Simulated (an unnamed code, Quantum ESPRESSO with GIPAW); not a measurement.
**7Li and 13C NMR of Li2CO3, calculated**

Wanted: NMR shieldings and quadrupolar couplings for each site of Li2CO3.

Program: Quantum ESPRESSO with GIPAW 8.0dev (patched build). Level of theory: DFT, PBEsol, plane-wave PAW (pslibrary 1.0.0 recipes), scalar-relativistic, GIPAW; a patched development version of the program. Results are calculated unless marked as measured.

Most raw output is cut from this account.

### 1. The starting structure

Symmetry: P6_3/mcm, No. 193, hexagonal system. Conventional cell: a = 4.457 Å, b = 4.457 Å, c = 5.125 Å, α = 90.00°, β = 90.00°, γ = 120.00°. Nearest to O lie 1 C at 1.29 Å and 4 Li at 2.04 Å. C has 3 O at 1.29 Å nearest. Nearest to Li lie 6 O at 2.04 Å. Farther neighbours and most contacts between anions are not listed.

The cell is an entry of the Crystallography Open Database; it need not be the form that is stable at ambient conditions.

This structure had its atoms relaxed beforehand (DFT, PBEsol, plane-wave PAW (pslibrary 1.0.0 recipes), Quantum ESPRESSO with GIPAW), starting from the database entry, since shieldings follow bond lengths closely.

### 2. Ground state

The shielding is a linear response of the occupied states, which this run provides. It is converged far beyond what an energy needs, since the response uses the wavefunctions themselves. No empty states are asked for: the response is solved without them. The mesh has a spacing of 0.33 Å⁻¹ at most. The PAW files were made with ld1.x from the pslibrary 1.0.0 recipes, with GIPAW reconstruction switched on.

scf.in

```
&control
  calculation = 'scf'
  prefix = 'x'
  outdir = './tmp/'
  pseudo_dir = './'
/
&system
  ibrav = 0
  nat = 12
  ntyp = 3
  ecutwfc = 55
  ecutrho = 330
  nbnd = 28
/
&electrons
  conv_thr = 1.0d-10
  mixing_beta = 0.7
  electron_maxstep = 100
/
ATOMIC_SPECIES
  O 15.999 O.pbesol-n-kjpaw_psl.1.0.0-gipaw.UPF
  C 12.011 C.pbesol-n-kjpaw_psl.1.0.0-gipaw.UPF
  Li 6.940 Li.pbesol-sl-kjpaw_psl.1.0.0-gipaw.UPF
CELL_PARAMETERS angstrom
  4.45679913 0.00000000 0.00000000
  -2.22839956 3.85970126 0.00000000
  0.00000000 0.00000000 5.12540000
ATOMIC_POSITIONS crystal
  O 0.00000000 0.71039093 0.75000000
  O 0.71039093 0.71039093 0.25000000
  O 0.71039093 -0.00000000 0.75000000
  O -0.00000000 0.28960907 0.25000000
  O 0.28960907 0.28960907 0.75000000
  O 0.28960907 0.00000000 0.25000000
  C -0.00000000 -0.00000000 0.75000000
  C 0.00000000 0.00000000 0.25000000
  Li 0.33333333 0.66666667 0.50000000
  Li 0.66666667 0.33333333 -0.00000000
  Li 0.66666667 0.33333333 0.50000000
  Li 0.33333333 0.66666667 0.00000000
K_POINTS automatic
  5 5 4 0 0 0
```

Started as:

```
> mpirun -np 4 pw.x -nk 4 -in scf.in > scf.out
```

It converged in 40 cycles to an estimated accuracy of 5e-11 Ry, on 15 irreducible k-points.

### 3. Shieldings

The job finds the current that a weak uniform field induces (applied as a long wave, q_gipaw) and the field that this current makes at each nucleus. On atoms with p or d valence electrons much of the paramagnetic part arises close to the nucleus, where the PAW partial waves rebuild the true states. pawproj makes the reconstruction use the PAW data sets' own projectors.

nmr.in

```
&inputgipaw
  job = 'nmr'
  prefix = 'x'
  tmp_dir = './tmp/'
  restart_mode = 'from_scratch'
  verbosity = 'low'
  q_gipaw = 0.01
  spline_ps = .true.
  conv_threshold = 1.0d-11
  use_nmr_macroscopic_shape = .false.
  pawproj(1) = .true.
  pawproj(2) = .true.
  pawproj(3) = .true.
/
```

Started as:

```
> mpirun -np 4 gipaw.x -in nmr.in > nmr.out
```

The f-sum rule is met to 0.0034 of 49.4 (0.007 %). Converged shieldings require that this miss be small, but a small miss does not prove them. gipaw.x warns that with these symmetry operations the susceptibility and the shape term are unreliable; the other terms are not touched.

From the symmetric part of each tensor, with principal values σ11 ≤ σ22 ≤ σ33: σ_iso is their mean, the span is σ33 − σ11 and the skew 3(σ_iso − σ22)/span. (gipaw.x prints an anisotropy in another convention.)

```tsv
site	atom no.	atoms in cell	σ_iso (ppm)	span (ppm)	skew
O	1	6	43.9	278.4	0.00
C	7	2	-12.3	81.2	1.00
Li	9	4	80.49	1.01	-1.00
```

The macroscopic shape term is switched off. For a spherical sample the valence susceptibility of this run would add about 7 ppm to every site, a rough estimate, since the susceptibility converges slowly and lacks part of the PAW terms, above all in hexagonal and trigonal cells. Differences within the crystal don't depend on it, but shieldings of different compounds can't be compared to better than a few ppm without it.

An axis of order three or more runs through C and Li, so two principal values coincide and the skew is ±1. In this run the largest span is that of O (site symmetry m2m), with principal values -95.4, 44.2 and 183.0 ppm. On O the middle shielded direction lies along its short bond to C.

How the isotropic values are made up (ppm). The core part is that of the free atom's core; bare is the current of the smooth valence states; the last two are what the PAW spheres add to the diamagnetic and the paramagnetic current:

```tsv
site	core	bare	reconstruction, dia	reconstruction, para
O	270.5	8.5	18.0	-253.1
C	200.0	-86.7	4.4	-129.9
Li	0.0	12.9	69.5	-1.9
```

### 4. Electric field gradients

7Li and 17O have a quadrupole moment, which couples to the field gradient and broadens the lines. The gradient is a property of the ground-state density and needs no response; it is taken from a second code that counts the whole PAW charge. C_Q = eQV_zz/h, with Q = -0.0401 barn for 7Li, -0.02558 barn for 17O.

This step: DFT, PBEsol, plane-wave PAW, default files (PAW set soft_2), scalar-relativistic, field gradients (unnamed code), on the same atoms.

input.yaml

```yaml
crystal:
  lattice:
    - [4.4567991255, 0.0, 0.0]
    - [-2.2283995627, 3.8597012622, 0.0]
    - [0.0, 0.0, 5.1254]
  atoms:
    - { symbol: O, position: [0.0, 0.7103909272, 0.75] }
    - { symbol: O, position: [0.7103909272, 0.7103909272, 0.25] }
    - { symbol: O, position: [0.7103909272, 0.0, 0.75] }
    - { symbol: O, position: [0.0, 0.2896090728, 0.25] }
    - { symbol: O, position: [0.2896090728, 0.2896090728, 0.75] }
    - { symbol: O, position: [0.2896090728, 0.0, 0.25] }
    - { symbol: C, position: [0.0, 0.0, 0.75] }
    - { symbol: C, position: [0.0, 0.0, 0.25] }
    - { symbol: Li, position: [0.33333333, 0.66666667, 0.5] }
    - { symbol: Li, position: [0.66666667, 0.33333333, 0.0] }
    - { symbol: Li, position: [0.66666667, 0.33333333, 0.5] }
    - { symbol: Li, position: [0.33333333, 0.66666667, 0.0] }
kpoints:
  mp_grid: { grid: [5, 5, 4] }
scf:
  occupations: { method: fixed }
hamiltonian:
  xc: pbesol
  pseudopotentials: { kind: paw, frozen_core: stored }
output:
  forces: false
  stress: false
  efg: { quadrupole_moments_barn: { O: -0.02558, Li: -0.0401 } }
```

Started as:

```
> dft run input.yaml --threads 4 --pin off --max-ram 8192MiB --backend cpu --events-out ev --progress --plain --runs-dir out
```

Wall time 1.4 s (4 threads); peak memory 0.38 GiB; 3.3 s of CPU time.

Among nuclei of half-integer spin the second-order effect is largest for 17O on O (spin 5/2, C_Q 7.77 MHz): at 9.4 T it moves the centre of gravity of the MAS line by -159 ppm from δ_iso, and by a quarter of that at twice the field, by δ_Q = −(3/40)(C_Q/ν0)²(1 + η²/3)[I(I+1) − 3/4]/[I²(2I−1)²] × 10⁶ ppm with ν0 = 54.3 MHz.

### 5. Sites, surroundings and shifts

A shielding is counted from the bare nucleus and a shift from a reference compound, with the opposite sign. Here the reference is a mean over several measured solids, with the slope held at one.

Shifts follow from reference lines fitted to measured solids with this functional and these files. 7Li: δ = (87.41 − σ), zero at aqueous Li+, fitted to 7 measured values, from Li2O, Li2S, Li2Si2O5, LiBr, LiCl, LiF and LiPF6, with a scatter of 1.0 ppm r.m.s. (this compound left out), with σ taken with the shape term of a sphere (7.5 ppm here); 13C: δ = (162.0 − σ), zero at TMS, fitted to 5 measured values, from C, KHCO3, MgCO3, Na2CO3 and SiC, with a scatter of 0.68 ppm r.m.s. (this compound left out), on σ without the shape term. Kinds of site that fitted badly were split off after the misses were seen, so the scatter is that of the points kept.

Covalently bonded atoms count as neighbours within 1.18 times the sum of their radii. Otherwise a cation's neighbours lie within 1.2 times its shortest bond (1.3 for large cations, each anion's radius taken off where they differ), and an anion's are the cations that count it.

```tsv
site	atom no.	atoms in cell	surroundings	bonds (Å)	δ_iso (ppm)	C_Q (MHz)	η_Q
O	1	6	bound to CLi4	1.29 to 2.04	-	7.77	0.94
C	7	2	CO3	1.291	174.3	-	-
Li	9	4	LiO6	2.044	-0.56	0.109	0.00
```

Simulated spectrum, 7Li fast MAS, 9.4 T (155.6 MHz), central transition to second order, lines broadened by 0.5 ppm; rigid lattice, with dipolar and J couplings and satellite transitions left out: a single narrow line at -0.57 ppm.

Simulated spectrum: 13C static powder, 9.4 T (100.7 MHz), lines broadened by 1.6 ppm; rigid lattice, with dipolar and J couplings left out.

δ (ppm), intensity and a bar:
```
    211.2       0.00 
    208.0       0.00 
    204.9       0.01 
    201.8       0.60 ##################
    200.8       1.00 ##############################
    198.9       0.57 #################
    195.8       0.38 ###########
    192.6       0.30 #########
    189.8       0.26 ########
    186.6       0.23 #######
    183.5       0.21 ######
    180.6       0.19 ######
    177.5       0.18 #####
    174.4       0.17 #####
    171.3       0.16 #####
    168.4       0.15 #####
    165.2       0.15 ####
    162.1       0.14 ####
    159.2       0.14 ####
    156.1       0.13 ####
    153.0       0.13 ####
    150.1       0.12 ####
    147.0       0.12 ####
    143.8       0.12 ###
    140.7       0.11 ###
    137.8       0.11 ###
    134.7       0.11 ###
    131.6       0.11 ###
    128.7       0.10 ###
    125.6       0.10 ###
    122.4       0.10 ###
    119.6       0.02 #
    116.4       0.00 
    113.3       0.00 
    110.4       0.00
```

Most prominent maxima (ppm: height): 200.8: 1.00.

Simulated spectrum: 17O static powder, 14.1 T (81.4 MHz), central transition to second order, lines broadened by 9.3 ppm; the axis counts ppm from the isotropic position of O, as −Δσ; rigid lattice, with dipolar and J couplings and satellite transitions left out.

```tsv
offset (ppm)	intensity
236	0.00
218	0.00
200	0.00
182	0.03
165	0.09
147	0.10
129	0.11
113	0.11
95	0.12
77	0.13
60	0.14
42	0.32
24	0.63
6	0.74
-10	1.00
-12	1.00
-28	0.84
-46	0.97
-48	0.97
-63	0.72
-81	0.59
-99	0.51
-115	0.46
-133	0.42
-151	0.39
-169	0.36
-186	0.34
-204	0.32
-222	0.30
-238	0.29
-256	0.28
-274	0.26
-291	0.06
-309	0.00
-327	0.00
-343	0.00
```

Most prominent maxima (ppm: height): -12: 1.00, -48: 0.97.

### 6. What the settings change

Each row names what was changed: the structure as given shows what the relaxation did.

Changes of σ_iso (ppm) against the run above (PBEsol, cutoffs 55 and 330 Ry, mesh 5×5×4).

```tsv
run	f-sum miss	O	C	Li
structure as given	0.0034	-5.9	-2.1	-0.03
```

### 7. Outcome

| Quantity | Value |
| --- | --- |
| 7Li shift | -0.56 ppm |
| 7Li size of C_Q | 0.109 MHz |
| 13C shift | 174.3 ppm |
| 17O shielding without shape term | 43.9 ppm |
| 17O size of C_Q | 7.77 MHz |

7Li has one site (LiO6), with isotropic shift -0.56 ppm and C_Q 0.11 MHz. 13C has one site (CO3), with isotropic shift 174.3 ppm. A finer mesh and a higher cutoff were not carried through on these files. In PBE checks against another PAW code, field gradients made this way came out (cores as stored) 4 to 9 % larger on O (three silicas and corundum) and 6 % smaller on Al (corundum alone). This build of gipaw.x prints that it is not audited and that its numbers are no references by themselves. It also reports spline_ps as false although the input sets it; why was not traced. The field gradients use PAW files made for PBE. The sphere term behind these shifts is unreliable in hexagonal and trigonal cells, by up to a few ppm. pw.x warned of eigenvalues not converged in some cycles of 1 ground-state run, which then met the threshold.

[Logs are printed without paths, hosts, clocks, repeated set-up lines and the standing remarks that a program may print on its own settings, such as how far it seeks lower states.]

[Hosts, paths, dates, database ids (printed as entryN), source tags and the programs' standing remarks are cut or masked in the printed files.]

[Where no reference line passes its bar on scatter, no shift is given, so a measured shift of this compound may stand uncompared.]
